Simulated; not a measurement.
# Preparing KS (P-62m) as a host crystal, part 2 of 3

Aim: the runs on the perfect crystal KS (P-62m) that a defect calculation needs first.

Plane-wave PAW DFT, PBEsol; relaxation of the host's cell and atoms; PAW set soft_1 (the session's first sound run).

So far: Set-up; Host cell relaxation. The relaxed cell has a = 8.463, c = 5.711 Å (conventional setting).

## 3. Dielectric tensors of the host

The response to a uniform electric field gives the electronic dielectric tensor.

This step: plane-wave PAW DFPT, PBEsol; dielectric tensors, Born charges and zone-centre modes of the host; PAW set soft_1.

Input file eps/input.yaml:

```yaml
crystal:
  lattice:
    - [8.4633377098, 2.87e-08, 0.0]
    - [-4.2316688798, 7.3294654432, 0.0]
    - [0.0, 0.0, 5.7109101405]
  atoms:
    - { symbol: K, position: [0.0, 0.6443815416, 0.5] }
    - { symbol: K, position: [0.3556184584, 0.3556184584, 0.5] }
    - { symbol: K, position: [0.6443815416, 0.0, 0.5] }
    - { symbol: K, position: [0.0, 0.3096353344, 0.0] }
    - { symbol: K, position: [0.6903646656, 0.6903646656, 0.0] }
    - { symbol: K, position: [0.3096353344, 0.0, 0.0] }
    - { symbol: S, position: [0.6666666667, 0.3333333333, 0.18707958] }
    - { symbol: S, position: [0.6666666667, 0.3333333333, 0.81292042] }
    - { symbol: S, position: [0.3333333333, 0.6666666667, 0.81292042] }
    - { symbol: S, position: [0.3333333333, 0.6666666667, 0.18707958] }
    - { symbol: S, position: [0.0, 0.0, 0.6858641928] }
    - { symbol: S, position: [0.0, 0.0, 0.3141358072] }
basis:
  ecutwfc: 420
hamiltonian:
  xc: pbesol
  pseudopotentials: { kind: paw, paw: { folder: soft_1 }, xc_functional: pbe }
kpoints:
  mp_grid: { grid: [4, 4, 4] }
scf:
  occupations: { method: fixed }
  max_iter: 100
phonons:
  method: dfpt
  dielectric: true
  rigid_motions: translations
```

Launch:

```console
$ dft run input.yaml --threads 4 --pin off --max-ram 15073MiB --backend cpu --events-out ev --progress --plain --runs-dir out
```

Numbers of over 12 decimals in the logs are rounded to 6 here.

The log of the run:

```text
[...]
Crystal: 12 atoms, lattice volume = 354.258 Å³
Basis set: ecut = 420 eV, 6889 PW (Γ), exchange–correlation on 120×120×80 points (8 copies of the dense FFT grid, shifted against one another)
Bands: 57, of which v1, the nominal top of the filled ones, is band 45 counted from 1 (44 counted from 0)
Symmetry: 12 space group operations
k-points: 36 of 64 (irreducible under 1 space group operation, time reversal used)
[...]
SCF iter   1: F=—  HF=-14419.729485 eV  |F-HF|=—  |Δ(HF+E_count)|=         —  Δρ=3.86e-2  dr2=7.74e0  ethr=3.10e-3  ⟨swp⟩=5.3  Hψ=7951  notcnv=0  defer=251
[...]
SCF iter  11: F=-14416.972944 eV  HF=-14416.972944 eV  |F-HF|=8.37e-11  |Δ(HF+E_count)|=   1.20e-9  Δρ=9.57e-8  dr2=5.81e-11  ethr=1.00e-12  ⟨swp⟩=23.4  Hψ=17094  notcnv=0
SCF 1 converged in 11 iterations: F = -14416.972944 eV  dr2 = 5.81e-11
[...]
NSCF: frozen V_eff on 2 k-points
DFPT response loops at Γ: preconditioner auto → Resta (q_TF=auto, 2.171 Å⁻¹)  ε∞=6.6 (no band partly filled); β = 1.00, the filter's whole step (`scf.mixing.beta` (0.50) is not read by the response loops at its default; [...]
── the response to a field inside a basis, on 6×6×6 k-points: an SCF that follows is theirs, and a resumed run solves both again ──
Bands: 46, of which v1, the nominal top of the filled ones, is band 45 counted from 1 (44 counted from 0)
k-points: 36 of 216 (irreducible under 4 space group operations, time reversal used)
[...]
Eigensolver: Dense (36 Hₖ)
SCF iter   1: F=—  HF=-14416.543165 eV  |F-HF|=—  |Δ(HF+E_count)|=         —  Δρ=3.91e-4  dr2=2.25e-4  ethr=1.00e-1
[...]
SCF iter   5: F=-14416.543244 eV  HF=-14416.543244 eV  |F-HF|=3.77e-8  |Δ(HF+E_count)|=   4.66e-7  Δρ=1.77e-6  dr2=1.88e-8  ethr=2.27e-10
SCF 1 converged in 5 iterations: F = -14416.543244 eV  dr2 = 1.88e-8
[...]
WARN: field response: ε∞ stands inside a basis, on 6×6×6 points; [...]
SCF converged after 11 iterations
Free energy (F): -14416.972944 eV
[...]
Internal energy: -14416.972944 eV  (E = F + TS)
E sigma→0 (E₀):  -14416.972944 eV
Fermi energy:    3.742237 eV
[...]
--- Band table (eV; the first three rows and the last of 36) ---
[...]
[... further k-points left out ...]
--- Phonons (Γ-DFPT): 8 representative perturbations + reference, on 36 of 64 k-points (Σ response iterations 26) ---
  k mesh reduced under 1 symmetry operation, with k and −k counted as one. Each operation leaves every solved perturbation unchanged. A smaller set is not considered because the run solves the response to a homogeneous field
  ASR residual: 1.681e-4 → 0.000e0 eV/Å²; symmetrization residual: 2.768e-5 eV/Å²
  ASR residual per site (eV/Å²): 4.92e-5 4.92e-5 4.92e-5 1.33e-4 1.33e-4 1.68e-4 1.39e-4 1.39e-4 1.39e-4 1.39e-4 1.85e-5 1.85e-5
  Γ frequencies (cm⁻¹): 0.00 0.00 0.00 80.01 80.01 86.20 90.53 90.59 90.59 103.16 103.16 106.32 106.50 106.50 108.59 118.07 118.07 118.23 118.23 118.87 134.11 137.80 137.80 150.34 150.34 151.25 151.25 153.91 154.20 166.67 166.67 173.17 173.17 456.32 457.16 [...]
  ε∞ (high-frequency dielectric tensor):
        2.935115    -0.000000     0.000000
       -0.000000     2.935115     0.000000
        0.000000     0.000000     3.854944
  ε⁰ (static dielectric tensor: ions relaxed, cell fixed):
        5.168149     0.000000    -0.000000
        0.000000     5.168149    -0.000000
       -0.000000    -0.000000     7.314598
  ε⁰ − ε∞ (ionic part):
        2.233034     0.000000    -0.000000
        0.000000     2.233034    -0.000000
       -0.000000    -0.000000     3.459655
  softest optical mode at Γ: 80.01 cm⁻¹; the repairs (sum rule, projections) moved no ω² at Γ by more than (3.16 cm⁻¹)²
  Born effective charges Z* (e; rows j = field, columns β = displacement):
    site 0:
         1.10355   -0.00888   -0.00000
        -0.00888    1.11380    0.00000
        -0.00000   -0.00000    1.13034
    site 1:
         1.10355    0.00888   -0.00000
         0.00888    1.11380    0.00000
        -0.00000   -0.00000    1.13034
    site 2:
         1.11892    0.00000   -0.00000
         0.00000    1.09842   -0.00000
        -0.00000   -0.00000    1.13034
    site 3:
         1.10777    0.00335   -0.00000
         0.00335    1.10389   -0.00000
        -0.00000   -0.00000    0.91691
    site 4:
         1.10777   -0.00335   -0.00000
        -0.00335    1.10389   -0.00000
        -0.00000   -0.00000    0.91691
    site 5:
         1.10196   -0.00000   -0.00000
        -0.00000    1.10970    0.00000
        -0.00000   -0.00000    0.91691
    site 6:
        -1.10831   -0.00225   -0.00000
         0.00225   -1.10831   -0.00000
        -0.00000    0.00000   -1.03003
    site 7:
        -1.10831   -0.00225    0.00000
         0.00225   -1.10831    0.00000
         0.00000    0.00000   -1.03003
    site 8:
        -1.10831    0.00225    0.00000
        -0.00225   -1.10831   -0.00000
         0.00000   -0.00000   -1.03003
    site 9:
        -1.10831    0.00225   -0.00000
        -0.00225   -1.10831    0.00000
        -0.00000    0.00000   -1.03003
    site 10:
        -1.10513    0.00000   -0.00000
[...]
site 11:
[...]
Z* charge neutrality: 2.019e-2 e pre-enforcement
  solved inside a basis spanned on kpoints, on 6×6×6 k-points, its susceptibility summed on 6×6×8: ε∞ is read to err by 2.9e-2, Z* by 1.5e-2 e (field_mesh: kpoints solves on kpoints); Z* is corrected for what the basis lacks
  optical modes at Γ without the LO–TO term, one row a degenerate level:
      ω (cm⁻¹)  modes    IR ((D/Å)²/amu)
[...]
optical modes at Γ + LO–TO along q̂ = [1.0000, 0.0000, 0.0000]:
      ω (cm⁻¹)  modes    IR ((D/Å)²/amu)
[...]
optical modes at Γ + LO–TO along q̂ = [0.0000, 1.0000, 0.0000]:
      ω (cm⁻¹)  modes    IR ((D/Å)²/amu)
[...]
optical modes at Γ + LO–TO along q̂ = [0.0000, 0.0000, 1.0000]:
      ω (cm⁻¹)  modes    IR ((D/Å)²/amu)
[...]
131.31      1             0.1422
        137.80      2             0.0000
        150.34      2             0.0000
        151.25      2             0.9083
        153.91      1             0.0000
        154.20      1             0.0000
        166.50      1             8.1173
        166.67      2             9.9617
        173.17      2             6.8551
        456.32      1             0.0000
        457.16      1             0.0000
        475.58      1             0.0000
```

Elapsed: 5.8 min, on 4 threads of Arm Neoverse V1, shared host; peak memory 3.3 GiB; 23 min of CPU time.

In the SCF lines HF is the Harris–Foulkes energy and dr2 the Hartree energy of the density residual, in eV; the loop may stop once dr2 is under the threshold and the program's other checks hold. Hψ counts applications of the Hamiltonian.

Electronic dielectric tensor:

```
2.94 0.00 0.00
0.00 2.94 0.00
0.00 0.00 3.85
```

Static dielectric tensor:

```
5.17 0.00 0.00
0.00 5.17 0.00
0.00 0.00 7.31
```

The principal values of the electronic dielectric tensor are 2.94, 2.94 and 3.85. The principal values of the static dielectric tensor are 5.17, 5.17 and 7.31.

## 4. Primitive cell on a dense mesh

A dense mesh gives the host's converged energy, against which the supercell's sampling is tested.

This step: plane-wave PAW DFT, PBEsol; single point of the host's primitive cell on a dense mesh; PAW set soft_1.

dense/input.yaml, as its differences from eps/input.yaml of step 3:

```diff
@@ -20,2 +20,3 @@
   ecutwfc: 420
+  xc_grid: 2
 hamiltonian:
@@ -24,9 +25,5 @@
 kpoints:
-  mp_grid: { grid: [4, 4, 4] }
+  mp_grid: { grid: [4, 4, 5] }
 scf:
-  occupations: { method: fixed }
-  max_iter: 100
-phonons:
-  method: dfpt
-  dielectric: true
-  rigid_motions: translations
+  occupations: { method: fermi_dirac, width: 0.01 }
+  max_iter: 80
```

The log of the run:

```text
[...]
Crystal: 12 atoms, lattice volume = 354.258 Å³
Basis set: ecut = 420 eV, 6889 PW (Γ), exchange–correlation on 120×120×80 points (8 copies of the dense FFT grid, shifted against one another)
Bands: 57, of which v1, the nominal top of the filled ones, is band 45 counted from 1 (44 counted from 0)
Symmetry: 12 space group operations
[...]
k-points: 12 of 80 (time reversal used)
[...]
SCF iter   1: F=—  HF=-14419.733330 eV  |F-HF|=—  |Δ(HF+E_count)|=         —  Δρ=3.86e-2  dr2=7.74e0  ethr=3.10e-3  ⟨swp⟩=9.0  Hψ=3496  notcnv=0  defer=7
[...]
SCF iter   8: F=-14416.975452 eV  HF=-14416.975452 eV  |F-HF|=9.28e-8  |Δ(HF+E_count)|=   3.70e-6  Δρ=5.53e-6  dr2=1.18e-7  ethr=3.94e-10  ⟨swp⟩=3.8  Hψ=1598  notcnv=0
SCF 1 converged in 8 iterations: F = -14416.975452 eV  dr2 = 1.18e-7
[...]
SCF converged after 8 iterations
Free energy (F): -14416.975452 eV
[...]
Internal energy: -14416.975452 eV  (E = F + TS)
E sigma→0 (E₀):  -14416.975452 eV
Fermi energy:    4.541822 eV
[...]
```

Elapsed: 5 s, on 4 threads; peak memory 0.73 GiB.

## 5. Self-consistent run

This step: plane-wave PAW DFT, PBEsol; single point of the defect-free supercell, a test of its k-points; PAW set soft_1.

System of this step: KS (P-62m). Symmetry: P-62m, No. 189, hexagonal system. The conventional cell has a = 8.463 Å, b = 8.463 Å, c = 5.711 Å, α = 90.00°, β = 90.00°, γ = 120.00°. Nearest to K lie 6 S at 3.19 to 3.26 Å. Nearest to K lie 6 S at 3.12 to 3.18 Å. S has 1 S at 2.14 Å and 6 K at 3.12 to 3.26 Å nearest. Nearest to S lie 1 S at 2.12 Å and 6 K at 3.18 to 3.19 Å. Farther neighbours and most contacts between anions are not listed.

Input file pristine.sampling/input.yaml:

```yaml
crystal:
  lattice:
    - [-4.2316688798, 7.3294654432, 5.7109101405]
    - [8.4633377098, 2.87e-08, 5.7109101405]
    - [4.2316688301, 7.3294654719, 0.0]
  atoms:
    - { symbol: K, position: [0.0721907708, 0.4278092292, 0.5721907708] }
    - { symbol: K, position: [0.5721907708, 0.9278092292, 0.0721907708] }
    - { symbol: K, position: [0.25, 0.25, 0.1056184584] }
    - { symbol: K, position: [0.75, 0.75, 0.6056184584] }
    - { symbol: K, position: [0.4278092292, 0.0721907708, 0.5721907708] }
    - { symbol: K, position: [0.9278092292, 0.5721907708, 0.0721907708] }
    - { symbol: K, position: [0.1548176672, 0.8451823328, 0.1548176672] }
    - { symbol: K, position: [0.6548176672, 0.3451823328, 0.6548176672] }
    - { symbol: K, position: [0.0, 0.0, 0.6903646656] }
    - { symbol: K, position: [0.5, 0.5, 0.1903646656] }
    - { symbol: K, position: [0.3451823328, 0.6548176672, 0.6548176672] }
    - { symbol: K, position: [0.8451823328, 0.1548176672, 0.1548176672] }
    - { symbol: S, position: [0.4268731234, 0.7602064567, 0.90646021] }
    - { symbol: S, position: [0.9268731234, 0.2602064567, 0.40646021] }
    - { symbol: S, position: [0.2397935433, 0.5731268766, 0.09353979] }
    - { symbol: S, position: [0.7397935433, 0.0731268766, 0.59353979] }
    - { symbol: S, position: [0.0731268766, 0.7397935433, 0.59353979] }
    - { symbol: S, position: [0.5731268766, 0.2397935433, 0.09353979] }
    - { symbol: S, position: [0.2602064567, 0.9268731234, 0.40646021] }
    - { symbol: S, position: [0.7602064567, 0.4268731234, 0.90646021] }
    - { symbol: S, position: [0.3429320964, 0.3429320964, 0.6570679036] }
    - { symbol: S, position: [0.8429320964, 0.8429320964, 0.1570679036] }
    - { symbol: S, position: [0.1570679036, 0.1570679036, 0.8429320964] }
    - { symbol: S, position: [0.6570679036, 0.6570679036, 0.3429320964] }
basis:
  ecutwfc: 420
  xc_grid: 2
hamiltonian:
  xc: pbesol
  pseudopotentials: { kind: paw, paw: { folder: soft_1 }, xc_functional: pbe }
kpoints:
  mp_grid: { grid: [1, 1, 1] }
scf:
  occupations: { method: fermi_dirac, width: 0.01 }
  max_iter: 80
```

The log of the run:

```text
[...]
Crystal: 24 atoms, lattice volume = 708.515 Å³
Basis set: ecut = 420 eV, 13781 PW (Γ), exchange–correlation on 144×144×120 points (8 copies of the dense FFT grid, shifted against one another)
Bands: 114, of which v1, the nominal top of the filled ones, is band 90 counted from 1 (89 counted from 0)
Symmetry: 8 space group operations
[...]
k-points: 1
[...]
SCF iter   1: F=—  HF=-28838.792252 eV  |F-HF|=—  |Δ(HF+E_count)|=         —  Δρ=3.85e-2  dr2=1.51e1  ethr=3.10e-3  ⟨swp⟩=9.0  Hψ=570  notcnv=0  defer=2
[...]
SCF iter   8: F=-28833.412992 eV  HF=-28833.412992 eV  |F-HF|=4.77e-7  |Δ(HF+E_count)|=   1.12e-5  Δρ=4.22e-6  dr2=1.64e-7  ethr=3.94e-10  ⟨swp⟩=2.0  Hψ=302  notcnv=0
SCF 1 converged in 8 iterations: F = -28833.412992 eV  dr2 = 1.64e-7
[...]
SCF converged after 8 iterations
Free energy (F): -28833.412992 eV
[...]
Internal energy: -28833.412992 eV  (E = F + TS)
E sigma→0 (E₀):  -28833.412992 eV
Fermi energy:    4.564989 eV
[...]
```

The job ended after 1.6 s (4 threads; peak memory 0.61 GiB).

This step gave:

```
energy over dense mesh : 0.02241 eV/atom
```

## 6. Defect free supercell relaxed from its symmetric sites

This cell, the one that will hold the defects, is built from the relaxed host. Its coarser k-points can move the atoms a little, so it is relaxed from the symmetric sites, as the reference for the test of stability.

This step: plane-wave PAW DFT, PBEsol; relaxation of the defect-free supercell from its symmetric sites; PAW set soft_1.

pristine.symmetric/input.yaml, as its differences from pristine.sampling/input.yaml of step 5:

```diff
@@ -41 +41,12 @@
   max_iter: 80
+output:
+  forces: true
+relax:
+  f_tol: 0.01
+  max_steps: 60
+  escape_saddle: false
+checkpoint:
+  write: "../pristine.symmetric.run"
+  compress: false
+  write_wavefunctions: false
+  write_every: 100000
```

The log of the run:

```text
[...]
Crystal: 24 atoms, lattice volume = 708.515 Å³
Basis set: ecut = 420 eV, 13781 PW (Γ), exchange–correlation on 144×144×120 points (8 copies of the dense FFT grid, shifted against one another)
Bands: 114, of which v1, the nominal top of the filled ones, is band 90 counted from 1 (89 counted from 0)
Symmetry: 8 space group operations
[...]
k-points: 1
[...]
SCF iter   1: F=—  HF=-28838.792251 eV  |F-HF|=—  |Δ(HF+E_count)|=         —  Δρ=3.85e-2  dr2=1.51e1  ethr=3.10e-3  ⟨swp⟩=9.0  Hψ=570  notcnv=0  defer=2
[...]
SCF iter   8: F=-28833.412992 eV  HF=-28833.412992 eV  |F-HF|=4.72e-7  |Δ(HF+E_count)|=   1.11e-5  Δρ=4.16e-6  dr2=1.59e-7  ethr=1.39e-9  ⟨swp⟩=5.0  Hψ=394  notcnv=0
SCF 1 converged in 8 iterations: F = -28833.412992 eV  dr2 = 1.59e-7
[...]
relax step   1: F+E_penalty+E_count = -28833.41299199 eV  Δ(F+E_penalty+E_count) = +0.000e0 eV  max|allowed force component| = 1.887e-1 eV/Å  Δτ_max = 0.0000 Å  (8 SCF iters, dr2 threshold 2.50e-6 eV, accepted)
[...]
relax step   2: F+E_penalty+E_count = -28833.41982231 eV  Δ(F+E_penalty+E_count) = -6.830e-3 eV  max|allowed force component| = 6.536e-2 eV/Å  Δτ_max = 0.0056 Å  (4 SCF iters, dr2 threshold 2.22e-6 eV, accepted)
relax step   3: F+E_penalty+E_count = -28833.42069666 eV  Δ(F+E_penalty+E_count) = -8.744e-4 eV  max|allowed force component| = 2.089e-3 eV/Å  Δτ_max = 0.0026 Å  (4 SCF iters, dr2 threshold 2.67e-7 eV, accepted)
[...]
SCF iter   2: F=-28833.420697 eV  HF=-28833.420697 eV  |F-HF|=2.96e-8  |Δ(HF+E_count)|=   3.85e-6  Δρ=1.60e-6  dr2=1.92e-8  ethr=2.59e-11  ⟨swp⟩=4.0  Hψ=307  notcnv=0
SCF 4 converged in 2 iterations: F = -28833.420697 eV  dr2 = 1.92e-8
relax step   4: F+E_penalty+E_count = -28833.42069667 eV  Δ(F+E_penalty+E_count) = -5.275e-9 eV  max|allowed force component| = 2.078e-3 eV/Å  Δτ_max = 0.0000 Å  (2 SCF iters, accepted)
SCF converged after 2 iterations
Free energy (F): -28833.420697 eV
[...]
Internal energy: -28833.420697 eV  (E = F + TS)
E sigma→0 (E₀):  -28833.420697 eV
Fermi energy:    4.616104 eV
[...]
--- Forces (eV/Å), atoms counted from 1 ---
  atom   1  K     -0.00019108    -0.00119979    -0.00000000
  atom   2  K     -0.00019108    -0.00119979    -0.00000000
  atom   3  K      0.00026152     0.00045297     0.00000000
  atom   4  K      0.00026152     0.00045297     0.00000000
  atom   5  K     -0.00094350    -0.00076538    -0.00000000
  atom   6  K     -0.00094350    -0.00076538    -0.00000000
  atom   7  K      0.00010500    -0.00021924     0.00000000
  atom   8  K      0.00010500    -0.00021924     0.00000000
  atom   9  K      0.00016140     0.00027955     0.00000000
  atom  10  K      0.00016140     0.00027955     0.00000000
  atom  11  K     -0.00024237    -0.00001869    -0.00000000
  atom  12  K     -0.00024237    -0.00001869    -0.00000000
  atom  13  S      0.00012287     0.00035408     0.00207841
  atom  14  S      0.00012287     0.00035408     0.00207841
  atom  15  S      0.00012287     0.00035408    -0.00207841
  atom  16  S      0.00012287     0.00035408    -0.00207841
  atom  17  S      0.00024521     0.00028345    -0.00207841
  atom  18  S      0.00024521     0.00028345    -0.00207841
  atom  19  S      0.00024521     0.00028345     0.00207841
  atom  20  S      0.00024521     0.00028345     0.00207841
  atom  21  S      0.00005479     0.00009490     0.00195200
  atom  22  S      0.00005479     0.00009490     0.00195200
  atom  23  S      0.00005479     0.00009490    -0.00195200
  atom  24  S      0.00005479     0.00009490    -0.00195200
  max |Σ_I F_I| component: 1.14e-5 eV/Å
--- Relaxed structure (4 steps of the walk, 4 accepted, 0 SCFs on fresh bases) ---
  F+E_penalty+E_count = -28833.42069667 eV   max|allowed force component| = 2.078e-3 eV/Å
  atoms:
    - { symbol: K, position: [0.072007, 0.427993, 0.571633] }
    - { symbol: K, position: [0.572007, 0.927993, 0.071633] }
    - { symbol: K, position: [0.250000, 0.250000, 0.106038] }
    - { symbol: K, position: [0.750000, 0.75, 0.606038] }
    - { symbol: K, position: [0.427993, 0.072007, 0.571633] }
    - { symbol: K, position: [0.927993, 0.572007, 0.071633] }
    - { symbol: K, position: [0.154547, 0.845453, 0.154640] }
    - { symbol: K, position: [0.654547, 0.345453, 0.654640] }
    - { symbol: K, position: [4.993317028539866e-17, -3.3333549937378883e-17, 0.691336] }
    - { symbol: K, position: [0.5, 0.5, 0.191336] }
    - { symbol: K, position: [0.345453, 0.654547, 0.654640] }
    - { symbol: K, position: [0.845453, 0.154547, 0.154640] }
    - { symbol: S, position: [0.426365, 0.759451, 0.906987] }
    - { symbol: S, position: [0.926365, 0.259451, 0.406987] }
    - { symbol: S, position: [0.240549, 0.573635, 0.092803] }
    - { symbol: S, position: [0.740549, 0.073635, 0.592803] }
    - { symbol: S, position: [0.073635, 0.740549, 0.592803] }
    - { symbol: S, position: [0.573635, 0.240549, 0.092803] }
    - { symbol: S, position: [0.259451, 0.926365, 0.406987] }
    - { symbol: S, position: [0.759451, 0.426365, 0.906987] }
    - { symbol: S, position: [0.342393, 0.342393, 0.657856] }
    - { symbol: S, position: [0.842393, 0.842393, 0.157856] }
    - { symbol: S, position: [0.157607, 0.157607, 0.842643] }
    - { symbol: S, position: [0.657607, 0.657607, 0.342643] }
```

Wall time 4.5 s (4 threads); peak memory 0.64 GiB; 16 s of CPU time.

The steps of the relaxation:

```tsv
step	energy less that of the first step (eV)	largest force component (eV/Å)
1	0.0000	0.1887
2	-0.0068	0.0654
3	-0.0077	0.0021
4	-0.0077	0.0021
```

The run keeps the 8 symmetry operations that it works with, so distortions that break them were not tested.

Final coordinates:

```xyz
24
Lattice="-4.2317 7.3295 5.7109 8.4633 0.0000 5.7109 4.2317 7.3295 0.0000" Properties=species:S:1:pos:R:3 pbc="T T T"
K     5.7365    4.7175    2.8555
K     5.7365    4.7175    8.5664
K     1.5066    2.6096    2.8555
K     5.7383    9.9390    8.5664
K     1.2173    7.3267    2.8555
K     1.2173    7.3267    8.5664
K     7.1557    2.2662    5.7109
K     2.9241    9.5956    5.7109
K     2.9255    5.0671    0.0000
K     2.9255    5.0671    5.7109
K     6.8480    7.3301    5.7109
K    -1.6153    7.3301    5.7109
S     8.4613    9.7728    6.7721
S    -0.0020    9.7728    6.7721
S     4.2297    2.4433    4.6497
S    -0.0020    9.7728    4.6497
S     8.4645    4.8846    4.6497
S     0.0011    4.8846    4.6497
S     8.4645    4.8846    6.7721
S     4.2328   12.2141    6.7721
S     4.2327    7.3313    3.9108
S     4.2327    7.3313    9.6217
S     4.2327    7.3313    1.8002
S     4.2327    7.3313    7.5111
```

The relaxation ends 0.3 meV an atom lower, with a largest force component of 0.0021 eV/Å.

(Part 2 of 3 ends here.)

[Logs are printed without paths, hosts, clocks, repeated set-up lines and the standing remarks that a program may print on its own settings, such as how far it seeks lower states.]

[Hosts, paths, dates, database ids (printed as entryN), source tags and the programs' standing remarks are cut or masked in the printed files.]

[Runs of the host that timed out are not shown.]

[For some hosts the program warned that the k-mesh of the response run may be too coarse for force constants and the static dielectric constant; such warnings are not always shown.]
